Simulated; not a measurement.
## Al_Mg in MgAl2C2 (P-3m1), charge +1

How does the lattice of MgAl2C2 (P-3m1) respond to Al_Mg at charge +1, and which states lie at the filling edge? The model is a cell of 90 host atoms with 1 Mg taken out and 1 Al put in.

Calculated with an electronic-structure code; plane-wave PAW DFT, r2SCAN; relaxation and single points of a defect supercell at fixed charge in a uniform background.

Report form: the programs' logs are mostly left out.

## 1. Set-up

The cell holds 90 atoms: 17 Mg, 37 Al and 36 C. Cell: a = 10.118 Å, b = 10.118 Å, c = 11.569 Å, α = 90.0°, β = 90.0°, γ = 120.0°. It derives from MgAl2C2 (space group P-3m1). Nearest the centre at fractional (0.667, 0.667, 0.500): Al86 at 0.00 Å, C79 at 2.50 Å, C55 at 2.50 Å, C45 at 2.50 Å, C49 at 2.50 Å, C85 at 2.50 Å, C89 at 2.50 Å, Al73 at 2.81 Å. The cell carries charge +1.

Coordinates:

The host's dielectric constants go in as inputs: (7.68, 7.68, 8.94) for the electrons alone, (16.33, 16.33, 31.71) with the ions, computed on the host (DFPT, PBEsol).

The cell's shortest repeat is 10.1 Å.

## 2. Relaxation, r2SCAN

Each atom starts 0.08 Å or so off its site in a random direction: a symmetric start keeps its symmetry, and would miss off-centre moves and Jahn–Teller distortions. Forces are taken at one point at (¼, ¼, ¼). The cell holds 1 electron fewer than the neutral one, with a uniform background that keeps it neutral on the whole.

Contents of qp1.relax/input.yaml:

```yaml
crystal:
  lattice:
    - [3.37272626, 0.0, 0.0]
    - [-1.68636313, 2.92086662, 0.0]
    - [0.0, 0.0, 5.78431583]
  atoms:
    - { symbol: Mg, position: [0.0, 0.0, 0.0] }
    - { symbol: Al, position: [0.66666667, 0.33333333, 0.35056139] }
    - { symbol: Al, position: [0.33333333, 0.66666667, 0.64943861] }
    - { symbol: C, position: [0.33333333, 0.66666667, 0.27036] }
    - { symbol: C, position: [0.66666667, 0.33333333, 0.72964] }
  supercell: [3, 3, 2]
  defects: [{ substitution: { at: 85, symbol: Al } }]
total_charge: 1
basis:
  ecutwfc: 500
  xc_grid: 2
hamiltonian:
  xc: r2scan
kpoints:
  mp_grid: { grid: [1, 1, 1], shift: [0.25, 0.25, 0.25] }
scf:
  occupations: { method: fixed }
  max_iter: 100
output:
  forces: true
  charged_corrections:
    epsilon: [7.68, 7.68, 8.94]
    static_epsilon: [16.33, 16.33, 31.71]
relax:
  f_tol: 0.02
  max_steps: 80
  random_displacement: { amplitude: 0.08, seed: 1963 }
checkpoint:
  write: "../qp1.relax.run"
  compress: false
  write_wavefunctions: true
  write_every: 100000
```

Launch:

```sh
$ dft run input.yaml --threads 4 --pin off --max-ram 6594MiB --backend cpu --events-out ev --progress --plain --runs-dir out
```

It took 2.7 min on 4 threads of Arm Neoverse V2, shared host; peak memory 2.6 GiB.

Step by step:

```csv
step,energy less that of the first step (eV),largest force component (eV/Å)
1,0.0000,2.3131
2,-3.7353,1.1469
3,-4.8465,0.0771
4,-4.8370,0.2033
5,-4.8511,0.0302
6,-4.8525,0.0128
```

Relaxation step 4 was tried and not accepted.

The atoms that moved most (Å, from the sites as typed, ahead of the random displacement, the mean shift of all atoms taken out):

```csv
atom,dx,dy,dz,length
C49,0.042,0.019,-0.075,0.088
C45,-0.005,0.044,0.075,0.087
C85,-0.040,-0.018,0.074,0.086
C89,0.005,-0.043,-0.073,0.085
C55,0.027,-0.016,0.069,0.076
C79,-0.027,0.015,-0.068,0.074
C20,0.006,0.007,-0.028,0.030
C34,0.003,0.008,0.027,0.028
```

The largest force component ends at 0.0128 eV/Å, within the tolerance of 0.02 eV/Å. The energy fell by 4.85 eV, counted from the randomly displaced start.

Neighbours of Al86 at the end:

```csv
atom,distance (Å)
C49,2.411
C45,2.414
C89,2.420
C85,2.422
C55,2.431
C79,2.431
Al47,2.809
Al57,2.809
Al43,2.809
Al73,2.810
Al87,2.813
Al83,2.813
```

## 3. Single point on the relaxed structure

This run also reports how far each state near the gap is spread.

Contents of qp1.point/input.yaml:

```yaml
crystal:
  checkpoint: "../qp1.relax.run"
  host: checkpoint
total_charge: 1
basis:
  ecutwfc: 500
  xc_grid: 2
hamiltonian:
  xc: r2scan
kpoints:
  mp_grid: { grid: [1, 1, 1], shift: [0.25, 0.25, 0.25] }
scf:
  occupations: { method: fixed }
  max_iter: 100
output:
  forces: true
  eigenvalues: true
  charged_corrections:
    epsilon: [7.68, 7.68, 8.94]
    static_epsilon: [16.33, 16.33, 31.71]
    defect_position: [0.666667, 0.666667, 0.5]
  eigenstates: { localisation: true }
  populations: true
  band_densities: [{ bands: [v1, v1] }, { bands: [c1, c1] }]
  write_density: true
  write_potential: true
  volumetric_format: npy
checkpoint:
  read: "../qp1.relax.run"
  write: "../qp1.point.run"
  compress: false
  write_wavefunctions: false
  write_every: 100000
```

Wall time 27 s (4 threads); peak memory 2.3 GiB.

States next to the filling edge at the first k-point, on the run's own zero (eigenstates.tsv). The participation number counts the atoms that a state is spread over, of 90; bands count from 0.

```csv
spin,band,energy (eV),occupation,participation,largest share on,share
both,206,7.751,2.00,55.4,C59,0.03
both,207,7.854,2.00,56.5,C4,0.03
both,208,8.041,2.00,55.6,C10,0.03
both,209,8.243,2.00,53.2,C50,0.03
both,210,8.303,2.00,44.8,C14,0.04
both,211,8.338,2.00,46.0,C5,0.04
both,212,10.983,0.00,85.1,Al86,0.02
both,213,11.108,0.00,80.5,Al86,0.04
both,214,11.395,0.00,83.4,Al86,0.02
both,215,11.443,0.00,82.1,Al86,0.03
both,216,11.550,0.00,80.5,Al86,0.04
```

Under r2SCAN at one point at (¼, ¼, ¼), the highest filled state is spread over 46 of 90 atoms, and the lowest empty one, 2.64 eV above it, is spread over 85 of 90 atoms.

Valence electrons by atom (Löwdin), nearest atoms first, with the excess over far atoms of the same element, which can also hold differences between inequivalent host sites (the log counts sites from 0):

```csv
atom,distance from the centre (Å),electrons,excess
Al86,0.00,2.176,-0.150
C45,2.41,5.259,-0.097
C49,2.41,5.259,-0.097
C85,2.42,5.260,-0.097
C89,2.42,5.259,-0.097
C55,2.43,5.262,-0.094
C79,2.43,5.262,-0.094
Al73,2.81,2.246,-0.081
```

Smooth density of the highest filled band in the ab plane at fractional z = 0.500, through the centre, with atoms of Mg and Al within 0.45 Å of it.

Values in units of 1e-3 Å⁻³, 13 rows by 16 columns, each cell a mean:
```
0.4 0.4 0.4 0.3 0.2 0.5 0.3 0.3 0.2 0.1 0.4 0.3 0.3 0.3 0.1 0.3
0.7 1.2 0.9 0.4 0.4 0.6 0.9 0.8 0.4 0.2 0.5 0.9 1.0 0.5 0.2 0.3
0.8 0.8 0.3 0.3 0.4 0.6 0.7 0.3 0.1 0.2 0.6 1.1 0.6 0.2 0.2 0.3
0.2 0.1 0.2 0.3 0.2 0.2 0.1 0.1 0.3 0.2 0.3 0.3 0.2 0.4 0.3 0.1
0.2 0.2 0.3 0.2 0.1 0.2 0.1 0.3 0.4 0.2 0.1 0.1 0.3 0.3 0.2 0.2
0.4 0.3 0.2 0.2 0.5 0.4 0.2 0.2 0.2 0.5 0.9 0.4 0.2 0.1 0.2 0.5
0.6 0.4 0.4 0.9 1.1 0.6 0.2 0.2 0.5 1.2 1.0 0.4 0.2 0.4 0.8 0.9
0.4 0.3 0.5 0.7 0.6 0.4 0.2 0.2 0.5 0.6 0.4 0.2 0.2 0.4 0.6 0.5
0.6 0.3 0.5 0.4 0.3 0.7 0.3 0.4 0.4 0.3 0.5 0.4 0.3 0.4 0.3 0.4
0.7 1.4 1.4 0.6 0.3 0.6 1.1 1.5 0.9 0.3 0.5 0.8 1.3 1.0 0.3 0.4
1.2 1.4 0.7 0.5 1.1 1.1 1.2 0.9 0.4 0.8 1.0 1.2 1.0 0.4 0.7 1.0
0.7 0.4 0.7 1.7 1.5 0.8 0.4 0.4 1.1 1.4 1.0 0.5 0.3 1.1 1.7 1.2
0.5 0.3 0.7 0.8 0.6 0.6 0.3 0.5 0.7 0.5 0.5 0.4 0.5 0.9 0.8 0.5
```
Columns run along a (10.1 Å), rows up along b (10.1 Å). Atoms in or near the plane, at fractional coordinates: Mg at (0.00, 0.00), Mg at (0.00, 0.33), Mg at (0.00, 0.67), Mg at (0.33, 0.00), Mg at (0.33, 0.33), Mg at (0.33, 0.67), Mg at (0.67, 0.00), Mg at (0.67, 0.33), Al at (0.67, 0.67).

Smooth density of the lowest empty band in the ab plane at fractional z = 0.500, through the centre, with atoms of Mg and Al within 0.45 Å of it.

Values in units of 1e-3 Å⁻³, 13 rows by 16 columns, each cell a mean:
```
0.8 1.4 1.5 1.3 0.7 0.7 1.1 1.3 1.3 0.9 0.6 0.9 1.4 1.6 1.2 0.6
2.0 2.1 2.1 2.1 2.3 2.5 2.4 2.3 2.1 2.0 1.9 2.0 2.0 1.9 1.8 1.8
1.8 2.0 2.0 2.2 2.5 2.7 2.6 2.3 2.1 2.3 3.3 4.3 4.0 2.7 1.8 1.6
0.5 0.8 1.1 1.3 1.2 0.8 0.8 1.1 1.7 3.3 3.3 2.9 4.1 2.2 0.9 0.6
0.8 0.8 1.0 0.9 0.5 0.7 0.5 0.9 2.5 3.5 1.5 2.9 3.1 1.5 0.7 0.6
2.1 2.0 1.8 1.6 1.5 1.3 1.3 1.7 3.3 4.6 4.4 3.6 2.2 1.8 1.9 2.0
2.7 2.5 2.2 2.2 2.2 2.0 1.9 2.1 2.5 2.7 2.5 2.3 2.2 2.3 2.6 2.7
1.2 1.3 1.6 1.7 1.6 1.1 1.1 1.5 1.6 1.5 1.2 1.0 1.4 1.6 1.6 1.5
0.8 0.8 1.3 1.4 0.9 0.9 0.9 1.5 1.6 1.0 0.8 0.7 0.9 1.1 0.8 0.7
1.1 1.4 1.6 1.4 1.0 1.0 1.6 1.9 1.8 1.3 1.0 1.3 1.5 1.4 1.2 0.9
2.1 2.1 2.0 2.0 2.1 2.2 2.3 2.3 2.2 2.3 2.3 2.3 2.2 2.2 2.3 2.2
1.6 1.6 1.7 1.7 1.7 1.7 1.7 1.7 1.7 1.8 1.8 1.7 1.9 2.0 2.0 1.9
0.8 0.9 1.4 1.3 0.8 0.8 0.6 0.9 1.1 0.9 0.8 0.7 1.2 1.6 1.5 0.9
```
Columns run along a (10.1 Å), rows up along b (10.1 Å). Atoms in or near the plane, at fractional coordinates: Mg at (0.00, 0.00), Mg at (0.00, 0.33), Mg at (0.00, 0.67), Mg at (0.33, 0.00), Mg at (0.33, 0.33), Mg at (0.33, 0.67), Mg at (0.67, 0.00), Mg at (0.67, 0.33), Al at (0.67, 0.67).

Electrostatic potential energy in the ab plane at fractional z = 0.500, through the centre, with atoms of Mg and Al within 0.45 Å of it. With pseudopotentials it is smooth inside the atoms' cores, unlike the true potential.

Ten even steps from '0' (-64 eV) to '9' (11 eV), each cell a mean:
```
1589998610489999720279999850
7899998766899999866899999876
9999999989999999989999999999
9999999999999999999999999999
9999999999999999999999999999
8789999998888999998778999999
3368999974268999987777999986
0179999720068999878877999961
1589998610489999778778999840
7899998766899998777789999865
9999999989999999888999999989
9999999999999999999999999999
9999999999999999999999999999
8789999998889999999888999999
3368999974368999985347999986
0179999720068999850038999961
1589998610489999720279999840
7899998756899999866799999865
9999999889999999989999999989
9999999999999999999999999999
9999999999999999999999999999
8789999998888999998878999999
3368999974258999985247999986
0179999730058999840038999961
```
Columns run along a (10.1 Å; values clipped at the 3rd and 97th percentile), rows up along b (10.1 Å). Atoms in or near the plane, at fractional coordinates: Mg at (0.00, 0.00), Mg at (0.00, 0.33), Mg at (0.00, 0.67), Mg at (0.33, 0.00), Mg at (0.33, 0.33), Mg at (0.33, 0.67), Mg at (0.67, 0.00), Mg at (0.67, 0.33), Al at (0.67, 0.67).

## 4. A variation

The first relaxation is repeated from undisplaced atoms, with a change in its input.

Contents of qp1.try0/input.yaml:

```yaml
crystal:
  lattice:
    - [3.37272626, 0.0, 0.0]
    - [-1.68636313, 2.92086662, 0.0]
    - [0.0, 0.0, 5.78431583]
  atoms:
    - { symbol: Mg, position: [0.0, 0.0, 0.0] }
    - { symbol: Al, position: [0.66666667, 0.33333333, 0.35056139] }
    - { symbol: Al, position: [0.33333333, 0.66666667, 0.64943861] }
    - { symbol: C, position: [0.33333333, 0.66666667, 0.27036] }
    - { symbol: C, position: [0.66666667, 0.33333333, 0.72964] }
  supercell: [3, 3, 2]
  defects: [{ substitution: { at: 85, symbol: Al } }]
total_charge: 1
basis:
  ecutwfc: 500
  xc_grid: 2
hamiltonian:
  xc: r2scan
kpoints:
  mp_grid: { grid: [1, 1, 1], shift: [0.25, 0.25, 0.25] }
scf:
  occupations: { method: fermi_dirac, width: 0.01 }
  max_iter: 100
output:
  forces: true
  charged_corrections:
    epsilon: [7.68, 7.68, 8.94]
    static_epsilon: [16.33, 16.33, 31.71]
    defect_position: [0.666667, 0.666667, 0.5]
relax:
  f_tol: 0.02
  max_steps: 40
  escape_saddle: false
```

The job ended after 78 s (4 threads; peak memory 2.5 GiB).

The change under test: symmetric start. Keys that steer the run, such as step limits, occupations and the start, can differ too, as the input shows.

Relaxation path:

```csv
step,energy less that of the first step (eV),largest force component (eV/Å)
1,0.0000,0.7131
2,-0.2179,0.2890
3,-0.2653,0.0854
4,-0.2732,0.0327
5,-0.2755,0.0171
```

Forces are held to the 2 operations that the run works with; a distortion that breaks them can't arise in this run.

The atoms that moved most (Å):

```csv
atom,dx,dy,dz,length
C49,0.042,0.019,-0.074,0.087
C85,-0.042,-0.019,0.074,0.087
C89,0.005,-0.045,-0.074,0.086
C45,-0.005,0.045,0.074,0.086
C79,-0.027,0.016,-0.068,0.075
C55,0.027,-0.016,0.068,0.075
C80,-0.012,0.007,-0.024,0.028
C54,0.012,-0.007,0.024,0.028
```

With the change (symmetric start) the relaxation ends 0.000 eV above the first, level with it.

From the caveats of place-levels on the r2SCAN run of this state at one point at (¼, ¼, ¼), each cut to its opening words:

- charge +1: how wide its charge is, is not read beside other atoms or cores, and a band state would take no correction
- charge +1: its displacements don't fall off away from the defect: farther atoms stand 0.02 Å off the host's places

The relaxation ends 3.1 meV an atom lower, with a largest force component of 0.017 eV/Å.

## 5. Results

| Item | Value |
| --- | --- |
| charge | +1 |
| total moment | none, the run has no spin polarisation |
| energy gained in the first finished relaxation of this state as set up | 4.85 eV, from the randomly displaced start |
| largest displacement from the ideal sites | 0.09 Å |
| neighbours of Al86 | C 2.41, C 2.41, C 2.42, C 2.42, C 2.43, C 2.43 Å |
| correction by place-levels, image charge and alignment (r2SCAN) | 0.09 eV |
| move of Al86 off its site | 0.01 Å |
| highest filled state at the first k-point | spread over 46 of 90 atoms |
| lowest empty state at the first k-point | 2.64 eV above it, spread over 85 of 90 atoms |

What this shows: At charge +1 the cell relaxes by 4.85 eV from its start (a figure that depends in part on that start) in its first finished relaxation; after the last one (r2SCAN) atoms stand up to 0.09 Å from the ideal sites; at the first k-point the highest filled state is spread over 46 of 90 atoms and the lowest empty one lies 2.64 eV above it. place-levels (r2SCAN) holds charge +1 at 0 μB, and puts (+1/0) at 2.17 eV (with band filling) above the valence top, with a gap of 2.13 eV. The energy fell by 4.852 eV from the randomly displaced start; against the sites as typed, C49 ends farthest off, by 0.09 Å, once the mean shift is taken out. With the change (symmetric start) the relaxation ends 0.000 eV above the first, level with it. What this leaves open: one k-point off the zone centre stands for the whole zone; r2SCAN makes the gap too small and tends to spread out bound carriers.

[Logs are printed without paths, hosts, clocks, repeated set-up lines and the standing remarks that a program may print on its own settings, such as how far it seeks lower states.]

[Hosts, paths, dates, database ids (printed as entryN), source tags and the programs' standing remarks are cut or masked in the printed files.]

[A defect's name tells the site on which it was built; relaxed atoms can leave that site.]

[For some hosts the program warned that the k-mesh of the response run may be too coarse for force constants and the static dielectric constant; such warnings are not shown here.]
